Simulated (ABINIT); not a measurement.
# Li2HN (R3m): G0W0 in ABINIT against the plane-wave cutoff, part 2 of 2

Wanted: the cheapest plane-wave cutoff that holds the gap of Li2HN (R3m).

ABINIT 10.8.3; PBEsol and many-body steps on it, plane waves. Known limits of the many-body steps: not at the basis limit; coarse k mesh.

So far. Step 5 (Empty states on the mesh, 4×4×4 mesh, 29 bands): On this mesh the gap is 2.408 eV. Step 6 (Screening, 4×4×4 mesh, 25 bands, screening to 106.1 eV): Local fields lower ε∞ by 12 %. On a Γ-centred mesh this coarse the value itself is usually too large, while a short band sum pulls it down.

## Step 8: Screening, 4×4×4 mesh, 25 bands, screening to 106.1 eV

This step: RPA screening on PBEsol, plane waves, norm-conserving pseudopotentials.

The input, run.abi:

```
acell 3*1.0 Angstrom
rprim 
  1.801550854310 1.040125870694 3.032341226900
  -1.801550854310 1.040125870694 3.032341226900
  0.000000000000 -2.080251741389 3.032341226900
ntypat 3
znucl 3 1 7
natom 4
typat 1 1 2 3
xred 
  0.282210000000 0.282210000000 0.282210000000
  0.747246000000 0.747246000000 0.747246000000
  0.088517000000 0.088517000000 0.088517000000
  0.975026000000 0.975026000000 0.975026000000
pp_dirpath "pseudos"
pseudos "Li.upf, H.upf, N.upf"
ecut 29
ngkpt 4 4 4
nshiftk 1
shiftk 0 0 0
kptopt 1
chksymbreak 0
istwfk *1
occopt 1
irdwfk 1
optdriver 3
nband 25
ecuteps 3.9
inclvkb 2
awtr 1
symchi 1
indata_prefix "in"
outdata_prefix "out"
tmpdata_prefix "tmp"
```

Run with:

```sh
> OMP_NUM_THREADS=1 mpirun -n 4 abinit run.abi > log
```

Numbers of over 12 decimals in the logs are rounded to 6 here.

Output:

```text
.Version 10.8.3 of ABINIT. v10.8.2 released Aug 2026.

 Symmetries : space group R3 m (#160); Bravais hR (rhombohedral)
[... echo of the input left out ...]
== DATASET  1 ==================================================================
-   mpi_nproc: 4, omp_nthreads: 1 (-1 if OMP is not activated)

--- !DatasetInfo
iteration_state: {dtset: 1, }
dimensions: {natom: 4, nkpt: 13, mband: 25, nsppol: 1, nspinor: 1, nspden: 1, mpw: 1747, }
cutoff_energies: {ecut:  29.0, pawecutdg:  -1.0, }
electrons: {nelect:   1.20000000E+01, charge:   0.00000000E+00, occopt:   1.00000000E+00, tsmear:   1.00000000E-02, }

 SCREENING: Calculation of the susceptibility and dielectric matrices

 Based on a program developped by R.W. Godby, V. Olevano, G. Onida, and L. Reining.
 Incorporated in ABINIT by V. Olevano, G.-M. Rignanese, and M. Torrent.
.Using double precision arithmetic ; gwpc =  8

[... cell and pseudopotentials left out ...]
--------------------------------------------------------------------------------

 ==== K-mesh for the wavefunctions ====
 Number of points in the irreducible wedge :    13
[... list of points left out ...]
 Together with  6 symmetry operations and time-reversal symmetry
 yields    64 points in the full Brillouin Zone.

 ==== Q-mesh for the screening function ====
 Number of points in the irreducible wedge :    13
[... list of points left out ...]
 Together with  6 symmetry operations and time-reversal symmetry
 yields    64 points in the full Brillouin Zone.

 setmesh: FFT mesh size selected  =    24x   24x   24
          total number of points  =        13824

 vcoul_init : cutoff-mode = AUXILIARY_FUNCTION
 q-points for optical limit:   1
     1)      0.000010    0.000020    0.000030

- screening: taking advantage of time-reversal symmetry
- Maximum band index for partially occupied states nbvw = 6
- Remaining bands to be divided among processors   nbcw = 19
- Number of bands treated by each node ~4

 Number of electrons calculated from density =   12.0000; Expected =   12.0000
 average of density, n =  0.052158
 r_s =    1.6603
 omega_plasma =   22.0301 [eV]

 calculating chi0 at frequencies [eV] :
  1    0.000000E+00    0.000000E+00
  2    0.000000E+00    2.203013E+01

--------------------------------------------------------------------------------
  q-point number  1        q = ( 0.000000, 0.000000, 0.000000) [r.l.u.]
--------------------------------------------------------------------------------
[... chi0 elements left out ...]
 For q-point:  0.000010 0.000020 0.000030
  dielectric constant =   3.6239
  dielectric constant without local fields =   4.1234

  Average fulfillment of the sum rule on Im[epsilon] for q-point    1 :     35.05  [%]
[... wings left out ...]
  q-point number  2        q = ( 0.250000, 0.000000, 0.000000) [r.l.u.]
--------------------------------------------------------------------------------
[... chi0 elements left out ...]
  Average fulfillment of the sum rule on Im[epsilon] for q-point    2 :     57.27  [%]

 [... 11 further q-points ...]
```

Wall time 5.4 s (4 MPI ranks of Arm Neoverse V1, shared host); peak memory 0.39 GiB; 21 s of CPU time.

Numbers from this step:

```
ε∞ with local fields, on this mesh, along the program's q direction : 3.624
the same without local fields                                       : 4.123
plasma frequency                                                    : 22.03 eV
plane waves in the screening matrix                                 : 71
```

## Step 9: 29 Ha

The self-energy is evaluated for the states that the input lists, and the levels follow from it, in one-shot runs by the linearised quasiparticle equation.

This step: G0W0 on PBEsol, plane waves, norm-conserving pseudopotentials.

Edit run.abi of step 8 so:

```diff
@@ -25,8 +25,15 @@
 irdwfk 1
-optdriver 3
+optdriver 4
 nband 25
+gwcalctyp 0
+ecutsigx 29
+symsigma 1
+nkptgw 1
+kptgw 
+  0.0000000000 0.0000000000 0.0000000000
+bdgw 
+  5 8
 ecuteps 3.9
-inclvkb 2
-awtr 1
-symchi 1
+irdscr 1
+ppmodel 1
 indata_prefix "in"
```

Output:

```text
.Version 10.8.3 of ABINIT. v10.8.2 released Aug 2026.

 Symmetries : space group R3 m (#160); Bravais hR (rhombohedral)
[... echo of the input left out ...]
== DATASET  1 ==================================================================
-   mpi_nproc: 4, omp_nthreads: 1 (-1 if OMP is not activated)

--- !DatasetInfo
iteration_state: {dtset: 1, }
dimensions: {natom: 4, nkpt: 13, mband: 25, nsppol: 1, nspinor: 1, nspden: 1, mpw: 1747, }
cutoff_energies: {ecut:  29.0, pawecutdg:  -1.0, }
electrons: {nelect:   1.20000000E+01, charge:   0.00000000E+00, occopt:   1.00000000E+00, tsmear:   1.00000000E-02, }

 SIGMA: Calculation of the GW corrections

 Based on a program developped by R.W. Godby, V. Olevano, G. Onida, and L. Reining.
 Incorporated in ABINIT by V. Olevano, G.-M. Rignanese, and M. Torrent.
.Using double precision arithmetic ; gwpc =  8

[... cell and pseudopotentials left out ...]
--------------------------------------------------------------------------------

 ==== K-mesh for the wavefunctions ====
 Number of points in the irreducible wedge :    13
[... list of points left out ...]
 Together with  6 symmetry operations and time-reversal symmetry
 yields    64 points in the full Brillouin Zone.

 ==== Q-mesh for screening function ====
 Number of points in the irreducible wedge :    13
[... list of points left out ...]
 Together with  6 symmetry operations and time-reversal symmetry
 yields    64 points in the full Brillouin Zone.

 vcoul_init : cutoff-mode = AUXILIARY_FUNCTION
 q-points for optical limit:   1
     1)      0.000010    0.000020    0.000030
 setmesh: FFT mesh size selected  =    36x   36x   36
          total number of points  =        46656

 Number of electrons calculated from density =   12.0000; Expected =   12.0000
[...]
number of k-points in IBZ                          13
 number of q-points in IBZ                          13
 number of symmetry operations                       6
 number of k-points in BZ                           64
 number of q-points in BZ                           64
 number of frequencies for dSigma/dE                 9
 frequency step for dSigma/dE [eV]                0.25
 number of omega for Sigma on real axis              0
 max omega for Sigma on real axis  [eV]           0.00
 zcut for avoiding poles [eV]                     0.10

 EPSILON^-1 parameters (SCR file):
 dimension of the eps^-1 matrix on file             71
 dimension of the eps^-1 matrix used                71
 number of plane-waves for wavefunctions          1747
 number of bands                                    25
 number of q-points in IBZ                          13
 number of frequencies                               2
 number of real frequencies                          1
 number of imag frequencies                          1

 matrix elements of self-energy operator (all in [eV])

 Perturbative Calculation

--- !SelfEnergy_ee
iteration_state: {dtset: 1, }
kpoint     : [   0.000,    0.000,    0.000, ]
spin       : 1
KS_gap     :    2.409
QP_gap     :    3.893
Delta_QP_KS:    1.483
data: !SigmaeeData |
     Band     E0 <VxcDFT>   SigX SigC(E0)      Z dSigC/dE  Sig(E)    E-E0       E
        5   1.345 -15.937 -19.974   3.533   0.774  -0.291 -16.328  -0.390   0.955
        6   1.345 -15.937 -19.974   3.533   0.774  -0.291 -16.328  -0.390   0.955
        7   3.755 -10.245  -5.809  -3.104   0.821  -0.219  -9.151   1.093   4.848
        8   8.132  -9.329  -4.078  -3.463   0.827  -0.210  -7.851   1.478   9.610

== END DATASET(S) ==============================================================
================================================================================

 -outvars: echo values of variables after computation  --------
           etotal      0.0000000000E+00
            nband          25
             nkpt          13
          spgroup         160
 [... the other variables as echoed above ...]

 Calculation completed.
```

The job ended after 2.2 s (4 MPI ranks; peak memory 0.11 GiB).

This step gave:

| Quantity | Value |
| --- | --- |
| G0W0 gap on the points computed | 3.893 eV |
| starting gap on the mesh | 2.409 eV |
| k of the valence top | 0, 0, 0 |
| k of the conduction bottom | 0, 0, 0 |
| Z at the valence top | 0.774 |
| Z at the conduction bottom | 0.821 |
| least direct G0W0 gap on the computed points | 3.893 eV |

The gap on the mesh goes from 2.41 eV to 3.89 eV, a correction of +1.48 eV.

## Step 10: Screening, 4×4×4 mesh, 25 bands, screening to 106.1 eV

This step: RPA screening on PBEsol, plane waves, norm-conserving pseudopotentials.

Edit run.abi of step 9 so:

```diff
@@ -16,3 +16,3 @@
 pseudos "Li.upf, H.upf, N.upf"
-ecut 29
+ecut 36
 ngkpt 4 4 4
@@ -25,15 +25,8 @@
 irdwfk 1
-optdriver 4
+optdriver 3
 nband 25
-gwcalctyp 0
-ecutsigx 29
-symsigma 1
-nkptgw 1
-kptgw 
-  0.0000000000 0.0000000000 0.0000000000
-bdgw 
-  5 8
 ecuteps 3.9
-irdscr 1
-ppmodel 1
+inclvkb 2
+awtr 1
+symchi 1
 indata_prefix "in"
```

Output:

```text
.Version 10.8.3 of ABINIT. v10.8.2 released Aug 2026.

 Symmetries : space group R3 m (#160); Bravais hR (rhombohedral)
[... echo of the input left out ...]
== DATASET  1 ==================================================================
-   mpi_nproc: 4, omp_nthreads: 1 (-1 if OMP is not activated)

--- !DatasetInfo
iteration_state: {dtset: 1, }
dimensions: {natom: 4, nkpt: 13, mband: 25, nsppol: 1, nspinor: 1, nspden: 1, mpw: 2393, }
cutoff_energies: {ecut:  36.0, pawecutdg:  -1.0, }
[...]
--------------------------------------------------------------------------------
[... chi0 elements left out ...]
 For q-point:  0.000010 0.000020 0.000030
  dielectric constant =   3.6227
  dielectric constant without local fields =   4.1214

  Average fulfillment of the sum rule on Im[epsilon] for q-point    1 :     35.04  [%]
[... wings left out ...]
  q-point number  2        q = ( 0.250000, 0.000000, 0.000000) [r.l.u.]
--------------------------------------------------------------------------------
[... chi0 elements left out ...]
  Average fulfillment of the sum rule on Im[epsilon] for q-point    2 :     57.25  [%]

 [... 11 further q-points ...]
```

The job ended after 4.9 s (4 MPI ranks; peak memory 0.42 GiB).

Numbers from this step:

```
ε∞ with local fields, on this mesh, along the program's q direction : 3.623
the same without local fields                                       : 4.121
plasma frequency                                                    : 22.03 eV
plane waves in the screening matrix                                 : 71
```

## Step 11: 36 Ha

This step: G0W0 on PBEsol, plane waves, norm-conserving pseudopotentials.

Edit run.abi of step 10 so:

```diff
@@ -25,8 +25,15 @@
 irdwfk 1
-optdriver 3
+optdriver 4
 nband 25
+gwcalctyp 0
+ecutsigx 36
+symsigma 1
+nkptgw 1
+kptgw 
+  0.0000000000 0.0000000000 0.0000000000
+bdgw 
+  5 8
 ecuteps 3.9
-inclvkb 2
-awtr 1
-symchi 1
+irdscr 1
+ppmodel 1
 indata_prefix "in"
```

Output:

```text
.Version 10.8.3 of ABINIT. v10.8.2 released Aug 2026.

 Symmetries : space group R3 m (#160); Bravais hR (rhombohedral)
[... echo of the input left out ...]
== DATASET  1 ==================================================================
-   mpi_nproc: 4, omp_nthreads: 1 (-1 if OMP is not activated)

--- !DatasetInfo
iteration_state: {dtset: 1, }
dimensions: {natom: 4, nkpt: 13, mband: 25, nsppol: 1, nspinor: 1, nspden: 1, mpw: 2393, }
cutoff_energies: {ecut:  36.0, pawecutdg:  -1.0, }
[...]
6   1.344 -15.942 -19.982   3.534   0.774  -0.291 -16.334  -0.392   0.952
        7   3.753 -10.253  -5.816  -3.104   0.820  -0.219  -9.159   1.094   4.846
        8   8.129  -9.332  -4.079  -3.468   0.827  -0.210  -7.857   1.475   9.603

== END DATASET(S) ==============================================================
================================================================================

 -outvars: echo values of variables after computation  --------
           etotal      0.0000000000E+00
            nband          25
             nkpt          13
          spgroup         160
 [... the other variables as echoed above ...]

 Calculation completed.
```

Run time: 2.4 s. Hardware: 4 MPI ranks; peak memory 0.13 GiB; 9.2 s of CPU time.

Numbers from this step:

- G0W0 gap on the points computed: 3.894 eV
- starting gap on the mesh: 2.408 eV
- k of the valence top: 0, 0, 0
- k of the conduction bottom: 0, 0, 0
- least direct G0W0 gap on the computed points: 3.894 eV

Against the run before, the gap moves by +0.001 eV.

## Step 12: Screening, 4×4×4 mesh, 25 bands, screening to 106.1 eV

This step: RPA screening on PBEsol, plane waves, norm-conserving pseudopotentials.

Edit run.abi of step 11 so:

```diff
@@ -16,3 +16,3 @@
 pseudos "Li.upf, H.upf, N.upf"
-ecut 36
+ecut 45
 ngkpt 4 4 4
@@ -25,15 +25,8 @@
 irdwfk 1
-optdriver 4
+optdriver 3
 nband 25
-gwcalctyp 0
-ecutsigx 36
-symsigma 1
-nkptgw 1
-kptgw 
-  0.0000000000 0.0000000000 0.0000000000
-bdgw 
-  5 8
 ecuteps 3.9
-irdscr 1
-ppmodel 1
+inclvkb 2
+awtr 1
+symchi 1
 indata_prefix "in"
```

Output:

```text
.Version 10.8.3 of ABINIT. v10.8.2 released Aug 2026.

 Symmetries : space group R3 m (#160); Bravais hR (rhombohedral)
[... echo of the input left out ...]
== DATASET  1 ==================================================================
-   mpi_nproc: 4, omp_nthreads: 1 (-1 if OMP is not activated)

--- !DatasetInfo
iteration_state: {dtset: 1, }
dimensions: {natom: 4, nkpt: 13, mband: 25, nsppol: 1, nspinor: 1, nspden: 1, mpw: 3341, }
cutoff_energies: {ecut:  45.0, pawecutdg:  -1.0, }
[...]
--------------------------------------------------------------------------------
[... chi0 elements left out ...]
 For q-point:  0.000010 0.000020 0.000030
  dielectric constant =   3.6227
  dielectric constant without local fields =   4.1213

  Average fulfillment of the sum rule on Im[epsilon] for q-point    1 :     35.04  [%]
[... wings left out ...]
  q-point number  2        q = ( 0.250000, 0.000000, 0.000000) [r.l.u.]
--------------------------------------------------------------------------------
[... chi0 elements left out ...]
  Average fulfillment of the sum rule on Im[epsilon] for q-point    2 :     57.24  [%]

 [... 11 further q-points ...]
```

It took 6.6 s on 4 MPI ranks; peak memory 0.48 GiB.

Numbers from this step:

```yaml
eps_infinity_with_local_fields_on_this_mesh_along_the_program_s_q_direction: 3.623
the_same_without_local_fields: 4.121
plasma_frequency: 22.03 eV
plane_waves_in_the_screening_matrix: 71
```

## Step 13: 45 Ha

This step: G0W0 on PBEsol, plane waves, norm-conserving pseudopotentials.

Edit run.abi of step 12 so:

```diff
@@ -25,8 +25,15 @@
 irdwfk 1
-optdriver 3
+optdriver 4
 nband 25
+gwcalctyp 0
+ecutsigx 45
+symsigma 1
+nkptgw 1
+kptgw 
+  0.0000000000 0.0000000000 0.0000000000
+bdgw 
+  5 8
 ecuteps 3.9
-inclvkb 2
-awtr 1
-symchi 1
+irdscr 1
+ppmodel 1
 indata_prefix "in"
```

Output:

```text
.Version 10.8.3 of ABINIT. v10.8.2 released Aug 2026.

 Symmetries : space group R3 m (#160); Bravais hR (rhombohedral)
[... echo of the input left out ...]
== DATASET  1 ==================================================================
-   mpi_nproc: 4, omp_nthreads: 1 (-1 if OMP is not activated)

--- !DatasetInfo
iteration_state: {dtset: 1, }
dimensions: {natom: 4, nkpt: 13, mband: 25, nsppol: 1, nspinor: 1, nspden: 1, mpw: 3341, }
cutoff_energies: {ecut:  45.0, pawecutdg:  -1.0, }
[...]
6   1.344 -15.942 -19.983   3.534   0.774  -0.291 -16.334  -0.392   0.952
        7   3.753 -10.253  -5.817  -3.103   0.820  -0.219  -9.159   1.094   4.846
        8   8.128  -9.332  -4.080  -3.472   0.827  -0.210  -7.860   1.472   9.600

== END DATASET(S) ==============================================================
================================================================================

 -outvars: echo values of variables after computation  --------
           etotal      0.0000000000E+00
            nband          25
             nkpt          13
          spgroup         160
 [... the other variables as echoed above ...]

 Calculation completed.
```

Wall time 2.5 s (4 MPI ranks); peak memory 0.15 GiB.

Numbers from this step:

```yaml
g0w0_gap_on_the_points_computed: 3.894 eV
starting_gap_on_the_mesh: 2.408 eV
k_of_the_valence_top: 0, 0, 0
k_of_the_conduction_bottom: 0, 0, 0
least_direct_g0w0_gap_on_the_computed_points: 3.894 eV
```

Against the run before, the gap moves by +0.000 eV.

## Step 14: Side by side

Times are wall times on 4 MPI ranks of Arm Neoverse V1, shared host, good to a factor of about two. A run's time includes the screening step that it read.

```tsv
run	mesh	bands	screening cutoff (eV)	DFT gap (eV)	gap on the mesh (eV)	direct (eV)	ε∞ used	time
22 Ha	4×4×4	25	106.1	2.388	3.876	3.876	3.64	7.4 s
29 Ha	4×4×4	25	106.1	2.409	3.893	3.893	3.62	7.6 s
36 Ha	4×4×4	25	106.1	2.408	3.894	3.894	3.62	7.3 s
45 Ha	4×4×4	25	106.1	2.408	3.894	3.894	3.62	9.2 s
```

## Step 15: Summary of results

```yaml
22_ha: 3.876 eV
29_ha: 3.893 eV
36_ha: 3.894 eV
45_ha: 3.894 eV
known_limits: not at the basis limit; coarse k mesh
```

The setting moved: plane-wave cutoff. From 22 Ha to 45 Ha the gap moves by +0.02 eV. It holds to 0.03 eV from 22 Ha on. Bands and screening cutoff are coupled, so a series along one setting does not show full convergence. Bands and cutoff are finite, so the gap is not at the basis limit. The miss can reach some tenths of an eV and take either sign; the mesh is an error of its own. In the G0W0 runs levels were corrected at 1 k point alone, so a gap called «on the mesh» is the least over those, and an edge elsewhere would be missed. The 4×4×4 mesh is coarse for this cell, which bears on the long-range parts of exchange and screening.

[Paths, hosts, dates, memory and timing lines, banners, echoed tables and standing remarks are left out of the program output.]

[Logs are printed without paths, hosts, clocks, repeated set-up lines and the standing remarks that a program may print on its own settings, such as how far it seeks lower states.]

[Runs of the session that timed out or met a known fault of the program may be left out.]

[Hosts, paths, dates, database ids (printed as entryN), source tags and the programs' standing remarks are cut or masked in the printed files.]

[G0W0 gaps are taken among the corrected bands and points alone; a level outside them can change the order at an edge.]

[Where the unnamed code stands beside ABINIT at settings called matched, ABINIT's density can come from a denser mesh and the files from another edition; pairs whose starting gaps differed by over 0.03 eV were left out, so agreement reads better than it is.]
